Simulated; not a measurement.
# The (211) face of fcc Sr (16-atom slab): surface electronic structure, part 2 of 3

Wanted: the bands by layer, the work function or ionisation potential, and valence spectra of the (211) face of fcc Sr (16-atom slab).

DFT, PBEsol, plane-wave PAW, default files, scalar-relativistic (the session's first sound run).

So far, work function, upper face (eV): step 3 (relaxation) 2.52.

## Step 4: Layer-resolved bands, DOS and potential

This is the main run. States are solved along the surface zone's path and weighed by where they lie along the normal, since photoemission sees the top layers.

input.yaml

```yaml
crystal:
  lattice:
    - [4.3025326315, 0.0, 0.0]
    - [-8.605065263, 10.5390095488, 0.0]
    - [0.0, 0.0, 31.6305127974]
  atoms:
    - { symbol: Sr, position: [0.0355910291, 0.0177955146, 0.7807588992] }
    - { symbol: Sr, position: [0.878536709, 0.6892683545, 0.7453122565] }
    - { symbol: Sr, position: [0.7012383309, 0.3506191654, 0.7096650903] }
    - { symbol: Sr, position: [0.5370936279, 0.018546814, 0.6710720769] }
    - { symbol: Sr, position: [0.3703159267, 0.6851579633, 0.6339106934] }
    - { symbol: Sr, position: [0.2083333337, 0.3541666668, 0.598167408] }
    - { symbol: Sr, position: [0.0416666667, 0.0208333333, 0.558900445] }
    - { symbol: Sr, position: [0.8749999997, 0.6874999998, 0.519633482] }
    - { symbol: Sr, position: [0.7083333337, 0.3541666668, 0.480366518] }
    - { symbol: Sr, position: [0.5416666667, 0.0208333333, 0.441099555] }
    - { symbol: Sr, position: [0.3749999997, 0.6874999998, 0.401832592] }
    - { symbol: Sr, position: [0.2130174067, 0.3565087033, 0.3660893066] }
    - { symbol: Sr, position: [0.0462397054, 0.0231198527, 0.3289279231] }
    - { symbol: Sr, position: [0.8820950024, 0.6910475012, 0.2903349097] }
    - { symbol: Sr, position: [0.7047966244, 0.3523983122, 0.2546877435] }
    - { symbol: Sr, position: [0.5477423042, 0.0238711521, 0.2192411008] }
kpoints:
  mp_grid: { grid: [12, 12, 1] }
scf:
  occupations: { method: fermi_dirac, width: 0.05 }
  n_extra_bands: 47
hamiltonian:
  xc: pbesol
  pseudopotentials: { kind: paw }
output:
  forces: true
  write_potential: true
  volumetric_format: []
  dos:
    projected: true
    de: 0.05
    e_range: [-30, 12]
    method: { smearing: { sigma: 0.15, scheme: gaussian } }
  eigenstates:
    kpoints:
      - [0.5, 0.0, 0.0]
      - [0.45, 0.0, 0.0]
      - [0.4, 0.0, 0.0]
      - [0.35, 0.0, 0.0]
      - [0.3, 0.0, 0.0]
      - [0.25, 0.0, 0.0]
      # [... 27 more points ...]
      - [0.375, -0.375, 0.0]
      - [0.4375, -0.4375, 0.0]
    e_range: [-8.0, 4.0]
    unfold:
      supercell_matrix: [[1, 0, 0], [0, 1, 0], [0, 0, 1]]
      layers:
        axis: 3
        edges: [0.092781, 0.309631, 0.409609, 0.590391, 0.690368, 0.907217]
```

Command:

```console
> dft run input.yaml --threads 4 --pin off --max-ram 14336MiB --backend cpu --events-out ev --progress --plain --runs-dir out
```

The job ended after 5.1 min (4 threads of Arm Neoverse V2, shared host; peak memory 7.7 GiB; 20 min of CPU time).

This step gave:

* free energy: -55872.9755 eV
* energy at zero smearing: -55872.8922 eV
* smearing term TS: 0.1666 eV
* Fermi energy: 2.166 eV
* share of occupied states in no projected shell: 0.0549 of the occupied states in the window
* DOS at the Fermi level: 20.92 states/eV/cell
* work function, upper face: 2.523 eV
* work function, lower face: 2.523 eV

A(k,E), total over k along the path and E. Zero: Fermi level.

Ten even steps from '0' (0.1 eV⁻¹) to '9' (22.1 eV⁻¹), each cell a mean:
```
455666799998655545677899865566
555556665666554445566655665555
655566666555555566666666666555
778876666555778898766666678877
888876665555998877765665667899
556654322244555554444322234665
654332222222445433322222223344
332222222222543332222222222235
222211222222222222112222222222
011211122211001111111122222210
000122111111000111221111111100
000011111111000001121111111000
000000111111000000000111100000
000000000000000000000000000000
000000000000000000000000000000
000000000000000000000000000000
000000000000000000000000000000
000000000000000000000000000000
000000000000000000000000000000
000000000000000000000000000000
000000000000000000000000000000
000000000000000000000000000000
```
Columns: k along the path (Å⁻¹) from 0 to 3.18 (not evenly spaced); rows upwards: E (eV) from -7.7 to 2.44.

A(k,E), top over k along the path and E. Zero: Fermi level.

Ten even steps from '0' (0.01 eV⁻¹) to '9' (4.45 eV⁻¹), each cell a mean:
```
777777888999777766778888876777
766677766666666667777666677666
666666666666666666666667776666
788877777666778898877777788887
988887666667998877776666677899
556544333344555554444332334555
553322222222444433222222223344
332222222222433332222223322234
112222222221122122212222222221
001222222211001111222222222110
000122111121000011122111111000
000001111111000000111111110000
000000011110000000000011000000
000000000000000000000000000000
000000000000000000000000000000
000000000000000000000000000000
000000000000000000000000000000
000000000000000000000000000000
000000000000000000000000000000
000000000000000000000000000000
000000000000000000000000000000
000000000000000000000000000000
```
Columns: k along the path (Å⁻¹) from 0 to 3.18 (not evenly spaced); rows upwards: E (eV) from -7.7 to 2.44.

A(k,E), middle over k along the path and E. Zero: Fermi level.

Ten even steps from '0' (0.02 eV⁻¹) to '9' (6.06 eV⁻¹), each cell a mean:
```
234555689988543333566799744445
333445555555333333455555554333
655566655555445566666555666544
788876666545888998765566678888
888765555545998877655555567899
666654322235565544454322234665
654333222222445433322222233344
442222233223543333222233332235
222211222222222222111222222232
011221122211011112211122222210
001122211111000111211211111100
000011111121000001122111111000
000000111111000000001111110000
000000000000000000000000000000
000000000000000000000000000000
000000000000000000000000000000
000000000000000000000000000000
000000000000000000000000000000
000000000000000000000000000000
000000000000000000000000000000
000000000000000000000000000000
000000000000000000000000000000
```
Columns: k along the path (Å⁻¹) from 0 to 3.18 (not evenly spaced); rows upwards: E (eV) from -7.7 to 2.44.

Peaks of A(k,E) at the labelled points: for each region the eleven nearest the zero at most, each over 6 % of that point's highest, and the highest may be left out; weight and spread sum the levels within three half widths or 0.3 eV, so near peaks share levels. Peaks of the spectral function, the first 40 of 87 rows:

```
point  weight on  E (eV)  A (1/eV)  weight near the peak  rms spread of levels (eV)
(½,0)      total   -1.24     8.207                     6                       0.18
(½,0)      total   -0.52     15.48                    14                       0.28
(½,0)      total    0.34     19.46                    18                      0.224
(½,0)      total    0.94     16.18                    22                      0.374
(½,0)      total    1.44     14.44                    16                      0.295
(½,0)      total    2.12     11.13                    14                      0.355
(½,0)        top   -0.44      2.87                 2.981                      0.332
(½,0)        top    0.52     4.326                 4.974                      0.296
(½,0)        top    1.78     3.292                 4.053                      0.304
(½,0)        top    2.12     3.849                 4.306                      0.309
(½,0)     middle   -1.32     2.392                 1.861                      0.199
(½,0)     middle   -0.56     4.384                 3.537                      0.196
(½,0)     middle    0.32     5.539                 4.499                      0.198
(½,0)     middle    0.96      5.13                  5.44                      0.314
(½,0)     middle    1.38     4.118                 4.772                      0.257
    Γ      total   -3.36     2.899                     3                        0.3
    Γ      total   -2.86     2.789                     3                      0.417
    Γ      total   -1.82     7.151                     8                      0.309
    Γ      total   -1.36     6.493                     8                      0.348
    Γ      total   -0.88      7.02                     7                      0.264
    Γ      total     0.7     15.01                    19                      0.332
    Γ      total    1.14     14.13                    17                      0.309
    Γ      total    2.34     25.47                    23                      0.215
    Γ        top   -3.32     0.557                 0.582                      0.282
    Γ        top   -2.86     0.667                 0.753                      0.406
    Γ        top   -1.78     1.362                 1.527                       0.33
    Γ        top   -1.36     1.443                 1.724                      0.334
    Γ        top   -0.94     1.387                 1.437                       0.26
    Γ        top     0.4     3.264                 3.135                      0.244
    Γ        top    1.06     3.415                 4.057                      0.319
    Γ        top     2.3     4.394                 4.139                       0.22
    Γ     middle   -3.58     0.903                  0.54                      0.097
    Γ     middle   -2.86     0.861                 0.674                      0.346
    Γ     middle   -2.04     2.092                 1.636                      0.191
    Γ     middle   -1.36     1.899                 2.056                      0.324
    Γ     middle   -0.86     2.084                 2.122                       0.27
    Γ     middle    0.72     4.405                  4.75                      0.313
    Γ     middle    1.16     3.664                 5.075                       0.35
    Γ     middle    2.36     7.022                 5.743                      0.174
(0,½)      total   -2.96     5.421                     6                       0.29
```

The DOS has structure finer than the step of the table below, so its rows give means over 1 eV, whole bins alone (the curve runs from -21.1 to 2.17 eV). Peaks (eV: height): total -18.5: 180, 0.5: 43.5; Sr 4d* 0.5: 42.3; Sr 5s -0.8: 11.8; Sr 5p -1.3: 0.110; Sr 4p -18.5: 180.

* holds the states left over by the projection beside any projected weight of its own. Table of DOS by E, zero at the Fermi level; means over each step; values in states/eV/cell:

```
E (eV)   total  Sr 4d*   Sr 5s    Sr 5p   Sr 4p
   -20  0.0189       0  4.0e-5        0  0.0189
   -19    62.5       0   0.173        0    62.3
   -18    33.5       0  0.0717        0    33.4
   -17       0       0       0        0       0
   -16       0       0       0        0       0
   -15       0       0       0        0       0
   -14       0       0       0        0       0
   -13       0       0       0        0       0
   -12       0       0       0        0       0
   -11       0       0       0        0       0
   -10       0       0       0        0       0
    -9       0       0       0        0       0
    -8       0       0       0        0       0
    -7       0       0       0        0       0
    -6       0       0       0        0       0
    -5       0       0       0        0       0
    -4   0.160  2.1e-4   0.159   5.3e-4       0
    -3    3.47  0.0228    3.41   0.0361       0
    -2    7.37   0.269    7.00   0.0948       0
    -1    13.6    2.48    11.0   0.0829       0
     0    24.9    20.5    4.32   0.0162       0
     1    34.3    33.6   0.686  0.00661       0
```

Simulated valence spectra by photon energy, shown to 13 eV, since a deeper line would dwarf them at some energies; the 100 % can be that line's tail at the edge; this run's widths, added to any smearing of the DOS itself: Gaussian 0.15 eV, Lorentzian 0.1 eV. Table of intensity by binding energy, zero at the Fermi level; values in % of the maximum within 13 eV:

```
binding energy (eV)  21.2 eV  40.8 eV  1486.7 eV  8047.8 eV
                 -1    0.774    0.992       1.38       1.06
                  0     71.3     70.6       66.1       26.7
                  1     28.0     41.2       83.4       97.7
                  2     4.31     13.5       42.7       60.0
                  3    0.963     5.36       20.4       29.8
                  4    0.140    0.529       1.31       1.43
                  5   0.0755    0.394      0.816      0.675
                  6   0.0490    0.389      0.778      0.565
                  7   0.0345    0.421      0.834      0.562
                  8   0.0257    0.479      0.947      0.611
                  9   0.0199    0.566       1.12      0.703
                 10   0.0159    0.690       1.37      0.845
                 11   0.0130    0.870       1.73       1.06
                 12        -     1.14       2.27       1.38
```

Maxima picked by a test of local sharpness, so broad peaks and shoulders can be missing; peaks within 0.45 eV of a curve's cut are left out. Valence peaks, by row:

```
photon energy (eV)  binding energy (eV)  height (% of the maximum within 13 eV)  main shell  its share (%)
              21.2                  0.1                                     100      Sr 4d*          99.38
              40.8                 18.6                                    3249       Sr 4p          99.99
              40.8                  0.1                                     100      Sr 4d*          93.65
              1487                 18.5                                    8843       Sr 4p          99.98
              1487                 0.55                                    99.8       Sr 5s          57.83
              1487                 0.15                                     100      Sr 4d*          70.86
              8048                 18.5                                    5403       Sr 4p          99.94
              8048                 0.85                                     100       Sr 5s          96.98
```

The planar mean, electrostatic potential oscillates, so the rows of the table below give means over windows of 1.17 Å about each position, cut where the curve ends. Its first 14 maxima inside the range that stand out by 2 % of the span (Å: eV): 7.5: -4.02, 8.6: -3.89, 9.8: -3.10, 11.0: -3.40, 12.2: -3.74, 13.3: -2.98, 14.6: -3.00, 15.8: -2.96, 17.0: -3.00, 18.3: -2.98, 19.5: -3.74, 20.6: -3.40, 21.8: -3.10, 23.0: -3.89. Its first 14 minima: 7.0: -4.77, 8.1: -5.34, 9.2: -4.93, 10.4: -4.83, 11.6: -5.01, 12.7: -4.91, 13.9: -4.72, 15.2: -4.74, 16.4: -4.74, 17.7: -4.72, 18.9: -4.91, 20.1: -5.01, 21.2: -4.83, 22.4: -4.93.

From the Fermi level. Planar mean, electrostatic potential against z; means over each step:

z (Å), planar mean, electrostatic potential (eV) and a bar from the least value:
```
     0.58       2.52 ##############################
     1.75       2.52 ##############################
     2.92       2.51 ##############################
     4.09       2.44 ##############################
     5.26       1.93 ############################
     6.43      -1.74 ############
     7.60      -4.63 
     8.77      -4.49 #
     9.95      -3.97 ###
    11.11      -4.19 ##
    12.29      -4.37 #
    13.45      -3.87 ###
    14.62      -3.82 ###
    15.79      -3.83 ###
    16.96      -3.82 ###
    18.13      -3.87 ###
    19.30      -4.36 #
    20.48      -4.20 ##
    21.64      -3.98 ###
    22.81      -4.47 #
    23.98      -4.64 
    25.16      -1.93 ###########
    26.32       1.88 ###########################
    27.49       2.44 ##############################
    28.66       2.51 ##############################
    29.84       2.52 ##############################
    31.00       2.52 ##############################
```

Recipe: projected DOS times atomic cross section and asymmetry factor (unpolarised light, 54.7° from the beam), occupied states only, Fermi edge at 20 K, a Lorentzian width of 0.1 eV growing by 0 eV per eV of binding energy, and a resolution of 0.15 eV. Each atom is damped by exp[−depth/(λ cos θ)], θ = 30° from the normal, λ from the universal curve. Curves are cut 10 eV under the photon energy, above any shell that the free atom's threshold puts out of reach, or at the lower edge of the window: 11.2 eV at 21.2 eV, 21.1 eV at 40.8 eV, 21.1 eV at 1486.7 eV and 21.1 eV at 8047.8 eV. A star in tables and legends marks shells that hold the states left over by the projection (5.5 % of the filled ones), a stand-in for orbitals that the files don't project on. Matrix elements of the solid and inelastic losses aren't modelled, nor non-dipole terms, which matter above 3 keV.

Share of each shell in the spectrum's area (%), by photon energy:

```
 shell  21.2 eV  40.8 eV  1486.7 eV  8047.8 eV
 Sr 5s      4.1      1.1        2.3        5.6
 Sr 4p      0.0     96.5       96.7       94.3
Sr 4d*     95.8      2.4        1.0        0.2
```

Cross sections used, in Mb an electron:

```
 shell  21.2 eV  40.8 eV  1486.7 eV  8047.8 eV
 Sr 5s    0.031    0.028     1.6e-4     5.2e-6
 Sr 4p        -     0.63     0.0018     2.3e-5
Sr 4d*      2.5     0.21     2.4e-4     5.6e-7
```

Regions along c: top from 21.8 to 28.7 Å, middle from 13.0 to 18.7 Å.

States with weight above 0.08 nearest the zero at (½,0) of the zone, within the window kept, -1.4 to 2.5 eV (levels that the program groups as degenerate share a row):

```
E (eV)  weight, total  weight, top  weight, middle
 -0.53           2.00         0.36            0.31
 -0.38           2.00         0.34            0.73
 -0.36           2.00         0.49            0.41
  0.05           2.00         0.40            0.62
  0.11           2.00         0.32            0.61
  0.23           2.00         0.51            0.50
  0.30           2.00         0.34            0.48
  0.35           2.00         0.10            1.08
  0.44           2.00         0.46            0.45
  0.52           2.00         0.84            0.07
```

States with weight above 0.08 nearest the zero at (½,½) of the zone, within the window kept, -1.4 to 2.5 eV (levels that the program groups as degenerate share a row):

```
E (eV)  weight, total  weight, top  weight, middle
 -0.24           2.00         0.41            0.75
  0.02           2.00         0.54            0.44
  0.13           2.00         0.25            0.83
  0.27           2.00         0.53            0.33
  0.34           2.00         0.48            0.26
  0.38           2.00         0.22            0.70
  0.44           2.00         0.41            0.61
  0.49           2.00         0.20            1.01
  0.53           2.00         0.34            0.40
  0.55           2.00         0.58            0.23
```

The largest force component on a free atom is 0.020 eV/Å, so the atoms are at rest for these settings too. At the Fermi level the DOS is 20.92 states/eV a cell.

(Continued in part 3 of 3.)

[Logs are printed without paths, hosts, clocks, repeated set-up lines and the standing remarks that a program may print on its own settings, such as how far it seeks lower states.]

[Hosts, paths, dates, database ids (printed as entryN), source tags and the programs' standing remarks are cut or masked in the printed files.]

[Maps of the electrostatic potential energy from the program leave out the sawtooth potential of an applied field or a dipole correction, so their vacuum need not be flat; work functions include it.]
